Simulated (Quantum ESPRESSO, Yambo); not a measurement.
# A GW chain in Yambo: SnTe (Fm-3m), part 2 of 3

Wanted: ground state, empty states, screening and self-energy for SnTe (Fm-3m).

Quantum ESPRESSO 7.5 and Yambo 5.3.0; PBE and many-body steps on it, plane waves. Known limits of the many-body steps: not at the basis limit; model gap, bands may invert with spin-orbit coupling; no spin-orbit coupling; coarse k mesh.

So far. Step 2 (Ground state): The gap is direct, at (0.000, 0.000, -0.500). Step 3 (Bands along the symmetry lines): The gap is 0.093 eV, as in the run before at this level.

The database entry behind the starting cell differs from later determinations by our own check (about 0.3 % short), so it need not match the best structure at ambient conditions.

### 4. Empty states on the mesh, 4×4×4 mesh, 283 bands

Level of this step: DFT, PBE, plane waves, norm-conserving pseudopotentials (Quantum ESPRESSO).

The sums over transitions need many empty states on a uniform mesh; this step solves for them.

pw.in reads:

```
&control
  calculation = 'nscf'
  prefix = 'x'
  outdir = 'o'
  pseudo_dir = 'pseudo'
/
&system
  ibrav = 0
  nat = 2
  ntyp = 2
  ecutwfc = 88.0
  nbnd = 283
  force_symmorphic = .true.
/
&electrons
  conv_thr = 1e-9
  electron_maxstep = 80
  diago_full_acc = .true.
  diago_thr_init = 5e-6
/
ATOMIC_SPECIES
  Sn 118.71 Sn.upf
  Te 127.6 Te.upf
CELL_PARAMETERS angstrom
  -0.0000000000 3.1508500000 3.1508500000
  3.1508500000 -0.0000000000 3.1508500000
  3.1508500000 3.1508500000 -0.0000000000
ATOMIC_POSITIONS crystal
  Sn 0.0000000000 0.0000000000 0.0000000000
  Te 0.5000000000 0.5000000000 0.5000000000
K_POINTS automatic
  4 4 4 0 0 0
```

Launch:

```bash
> OMP_NUM_THREADS=1 mpirun -n 4 pw.x -nk 4 -in pw.in > pw.out
```

Output:

```text
[banner, memory and clock lines left out]
Program PWSCF v.7.5 starts

     Atomic positions and unit cell read from directory:
     o/x.save/

     Message from routine setup:
     using ibrav=0 with symmetry is DISCOURAGED, use correct ibrav instead

     G-vector sticks info

     bravais-lattice index     =            0
     lattice parameter (alat)  =       8.4206  a.u.
     unit-cell volume          =     422.1918 (a.u.)^3
     number of atoms/cell      =            2
     number of atomic types    =            2
     number of electrons       =        46.00
     number of Kohn-Sham states=          283
     kinetic-energy cutoff     =      88.0000  Ry
     charge density cutoff     =     352.0000  Ry
     Exchange-correlation= PBE
                           (   1   4   3   4   0   0   0)

     celldm(1)=   8.420572  celldm(2)=   0.000000  celldm(3)=   0.000000
     celldm(4)=   0.000000  celldm(5)=   0.000000  celldm(6)=   0.000000

     crystal axes: (cart. coord. in units of alat)
               a(1) = (  -0.000000   0.707107   0.707107 )
               a(2) = (   0.707107  -0.000000   0.707107 )
               a(3) = (   0.707107   0.707107  -0.000000 )

     reciprocal axes: (cart. coord. in units 2 pi/alat)
               b(1) = ( -0.707107  0.707107  0.707107 )
               b(2) = (  0.707107 -0.707107  0.707107 )
               b(3) = (  0.707107  0.707107 -0.707107 )
     Pseudo is Norm-conserving + core correction, Zval = 22.0
     Generated using ONCVPSP code by D. R. Hamann
     Using radial grid of 1628 points,  6 beta functions with:
     Pseudo is Norm-conserving + core correction, Zval = 24.0
     Generated using ONCVPSP code by D. R. Hamann
     Using radial grid of 1294 points,  8 beta functions with:
     Sn               22.00   118.71000     Sn( 1.00)
     Te               24.00   127.60000     Te( 1.00)

     48 Sym. Ops., with inversion, found

   Cartesian axes

     site n.     atom                  positions (alat units)
         1        Sn     tau(   1) = (   0.0000000   0.0000000   0.0000000  )
         2        Te     tau(   2) = (   0.7071068   0.7071068   0.7071068  )

     number of k points=     8
                       cart. coord. in units 2pi/alat
        k(    1) = (   0.0000000   0.0000000   0.0000000), wk =   0.0312500
        k(    2) = (   0.1767767   0.1767767  -0.1767767), wk =   0.2500000
        k(    3) = (  -0.3535534  -0.3535534   0.3535534), wk =   0.1250000
[...]
k(    7) = (  -0.7071068   0.0000000   0.0000000), wk =   0.0937500
        k(    8) = (  -0.7071068   0.3535534   0.0000000), wk =   0.1875000

     Dense  grid:    47183 G-vectors     FFT dimensions: (  54,  54,  54)

     The potential is recalculated from file :
     o/x.save/charge-density

     Starting wfcs are   26 randomized atomic wfcs +  257 random wfcs

     Band Structure Calculation

     End of band structure calculation

          k = 0.0000 0.0000 0.0000 (  5961 PWs)   bands (ev):

  -148.3226-118.5147 -98.3463 -98.3463 -98.3463 -74.2890 -74.2890 -74.2890
   -25.6109 -25.6109 -25.6075 -25.6075 -25.6075 -10.4585 -10.4585 -10.4542
   -10.4542 -10.4542  -1.3370   6.7833   9.3285   9.3285   9.3285  14.8236
    14.8236  14.8236  16.2477  16.2477  16.2477  18.3126  18.3882  18.3882
[...]
[... 24 further rows ...]
[...]
143.2237 143.2237 144.9367

          k = 0.1768 0.1768-0.1768 (  5901 PWs)   bands (ev):

  -148.3226-118.5147 -98.3463 -98.3463 -98.3463 -74.2890 -74.2890 -74.2890
[...]
[... 24 further rows ...]
[...]
147.1721 147.9140 148.0217

          k =-0.3536-0.3536 0.3536 (  5900 PWs)   bands (ev):

  -148.3226-118.5147 -98.3463 -98.3463 -98.3463 -74.2890 -74.2890 -74.2890
[...]
52.3590  52.6671  54.3267  54.3267  54.7919  54.9574  54.9574  55.9153
     [... 24 further rows ...]
   145.1696 145.8480 145.8480 146.0082 146.1613 146.4695 147.0237 147.0237
   147.1323 147.1323 147.6707

          k = 0.3536 0.0000 0.0000 (  5862 PWs)   bands (ev):

     [... further k-points ...]

     highest occupied, lowest unoccupied level (ev):    11.4833   11.5768

     XML data file, pseudopotentials, collected wavefunctions
```

The job ended after 44 s (4 MPI ranks of Arm Neoverse V2, shared host; peak memory 0.8 GiB; 2.9 min of CPU time).

Numbers from this step:

```
gap                                                           : 0.09347 eV
k of the valence top                                          : 0, 0, -0.5
k of the conduction bottom                                    : 0, 0, -0.5
least direct gap                                              : 0.09347 eV
k points computed                                             : 8
lowest point of the top converged band, above the valence top : 133.4534 eV
```

On this mesh the gap is 0.093 eV.

### 5. Conversion and set-up

This step: Yambo 5.3.0; conversion and set-up on PBE, plane waves, norm-conserving pseudopotentials.

The states are converted to the many-body program's format and the q mesh is built.

Launch:

```bash
> (cd o/x.save; p2y > p2y.log; mv SAVE ../..); yambo > setup.log
```

Output:

```text
 Yambo, version 5.3.0

 [02] CORE Variables Setup
 =========================

  [02.01] Unit cells
  ==================

  Cell kind             :  FCC
  Atoms in the cell     :  Sn  Te
  number of Sn atoms    :  1
  number of Te atoms    :  1

  List of atomic masses
  Mass of Sn    :  118.7100
  Mass of Te    :  127.6000

  List of atomic coordinates    : [cc]
  Sn1       :  0.000000  0.000000  0.000000  order 1
  Te1       :  5.954244  5.954244  5.954244  order 2

  Alat factors          :  5.954244  5.954244  5.954244 [a.u.]
  Direct lattice volume :  422.1918 [a.u.]
  Direct lattice vectors:  A[ 1 ]  A[ 2 ]  A[ 3 ]
   A[ 1 ]: -0.000000  1.000000  1.000000  [iru]
  -0.000000  5.954244  5.954244  [cc]
   A[ 2 ]:  1.000000 -0.000000  1.000000  [iru]
   5.954244 -0.000000  5.954244  [cc]
   A[ 3 ]:  1.000000  1.000000 -0.000000  [iru]
   5.954244  5.954244 -0.000000  [cc]

  Recip. lattice volume :  0.587530 [a.u.]
  Recip. lattice vectors:  B[ 1 ]  B[ 2 ]  B[ 3 ]
   B[ 1 ]: -0.500000  0.500000  0.500000  [iku]
  -0.527622  0.527622  0.527622  [cc]
   B[ 2 ]:  0.500000 -0.500000  0.500000  [iku]
   0.527622 -0.527622  0.527622  [cc]
   B[ 3 ]:  0.500000  0.500000 -0.500000  [iku]
   0.527622  0.527622 -0.527622  [cc]

  [02.02] Symmetries
  ==================

  Inversion symmetry    : yes
  Spatial inversion     : yes
  Inversion index       :  25
  K-space Time-reversal : no
  Magnetic symmetries   : no
  Group table correct   : yes
  Symmetries units      :  [cc]

   [S  1]:   1.0000     -0.33839E-16 -0.33839E-16 -0.33839E-16   1.0000      0.33839E-16  0.33839E-16  0.33839E-16   1.0000
   [S  2]:  -1.0000      0.33839E-16 -0.33839E-16  0.33839E-16  -1.0000      0.33839E-16 -0.33839E-16 -0.33839E-16   1.0000
   [S  3]:  -1.0000     -0.33839E-16  0.33839E-16  0.33839E-16   1.0000     -0.33839E-16 -0.33839E-16  0.33839E-16  -1.0000
[...]
[... 36 further rows ...]
   [S 47]: -0.33839E-16   1.0000      0.33839E-16  0.33839E-16 -0.33839E-16  -1.0000       1.0000      0.33839E-16 -0.33839E-16
   [S 48]: -0.33839E-16  -1.0000     -0.33839E-16  0.33839E-16  0.33839E-16   1.0000       1.0000     -0.33839E-16  0.33839E-16

  [02.03] Reciprocal space
  ========================

  nG shells         :   424
  nG charge         :   47183
  nG WFs            :   7025
  nC WFs            :   5961
  G-vecs. in first 42 shells:  [ Number ]
     1    9   15   27   51   59   65   89  113
    137   169   181   229   259   283   307   331   339
    387   411   459   531   537   561   609   645   701
[...]
1139  1211  1243  1291  1363  1411
  ...
  Shell energy in first 42 shells:  [ mHa ]
[...]
7098.83      7238.02      7794.79      8212.37      8908.33      9325.91      9465.11      10021.9      10439.5
    10578.6      11135.4      11553.0      11692.2      12249.0      12666.5      13362.5      13780.1      13919.3
[...]
BZ  K-points                                      :   64

  K/Q-points units:
  rlu = crystal or reduced units; cc = cartesian coordinates; iku = interal k-units

  K [1]          [rlu]:  0.000000  0.000000  0.000000
         WF components:   5961
  K [2]          [rlu]: -0.66760E-18 -0.66760E-18  0.25000
         WF components:   5901
  K [3]          [rlu]:  0.13352E-17  0.13352E-17 -0.50000
         WF components:   5900
  K [4]          [rlu]:  0.24960E-17  0.25000      0.25000
         WF components:   5862
  K [5]          [rlu]: -0.27206E-16  0.25000     -0.50000
         WF components:   5867
  [... 2 further k-points ...]
  K [8]          [rlu]:  0.250000 -0.500000 -0.250000
         WF components:   5876

  [02.05] Energies & Occupations
  ==============================

  [X] === General ===
  [X] Electronic Temperature                        :  0.000000  0.000000 [eV K]
  [X] Bosonic    Temperature                        :  0.000000  0.000000 [eV K]
  [X] Finite Temperature mode                       : no
  [X] El. density                                   :  0.73527E+24 [cm-3]
  [X] Fermi Level                                   :  11.48335 [eV]

  [X] === Gaps and Widths ===
  [X] Conduction Band Min                           :  0.093469 [eV]
  [X] Valence Band Max                              :  0.000000 [eV]
  [X] Filled Bands                                  :  23
  [X] Empty Bands                                   :   24  283
  [X] Direct Gap                                    :  0.093469 [eV]
  [X] Direct Gap localized at k                     :  3
  [X] Indirect Gap                                  :  0.093469 [eV]
  [X] Indirect Gap between kpts                     :  3  3
  [X] Last valence band width                       :  3.754438 [eV]
  [X] 1st conduction band width                     :  3.246796 [eV]

  E @ K [1]:  [eV]
  -159.8060 -129.9981 -109.8296 -109.8296 -109.8296  -85.7723  -85.7723  -85.7723
  -37.09420 -37.09420 -37.09082 -37.09082 -37.09082 -21.94186 -21.94186 -21.93756
  -21.93756 -21.93756 -12.82031  -4.70001  -2.15487  -2.15487  -2.15487   3.34027
[...]
occ @ K [1]
[...]
E @ K [2]:  [eV]
[...]
occ @ K [2]
[...]
E @ K [3]:  [eV]
[...]
occ @ K [3]
[...]
E @ K [4]:  [eV]
[...]
occ @ K [4]
[...]
E @ K [5]:  [eV]
[...]
occ @ K [5]
[...]
[... 2 further k-points ...]
  E @ K [8]:  [eV]
[...]
occ @ K [8]
[...]
0.000000  0.000000  0.000000  0.000000  0.000000  0.000000  0.000000  0.000000
   0.000000  0.000000  0.000000  0.000000  0.000000  0.000000  0.000000  0.000000

 [03] Transferred momenta grid and indexing
 ==========================================

 IBZ Q-points                                      :   8
 BZ  Q-points                                      :   64

 K/Q-points units:
 rlu = crystal or reduced units; cc = cartesian coordinates; iku = interal k-units

 Q [1]          [rlu]:  0.000000  0.000000  0.000000
 Q [2]          [rlu]:  0.78548E-18  0.78548E-18  0.25000
 Q [3]          [rlu]: -0.15710E-17 -0.15710E-17 -0.50000
[...]
Q [7]          [rlu]: -0.49919E-17 -0.50000     -0.50000
 Q [8]          [rlu]:  0.250000 -0.500000 -0.250000

  [03.01] X indexes
  =================

   [03.01.01] Sigma indexes
   ========================

 [06] Game Over & Game summary
```

Hardware: 1 MPI rank.

(Continued in part 3 of 3.)

[Paths, hosts, dates, memory and timing lines, banners, echoed tables and standing remarks are left out of the program output.]

[Logs are printed without paths, hosts, clocks, repeated set-up lines and the standing remarks that a program may print on its own settings, such as how far it seeks lower states.]

[Runs of the session that timed out or met a known fault of the program may be left out.]

[Hosts, paths, dates, database ids (printed as entryN), source tags and the programs' standing remarks are cut or masked in the printed files.]
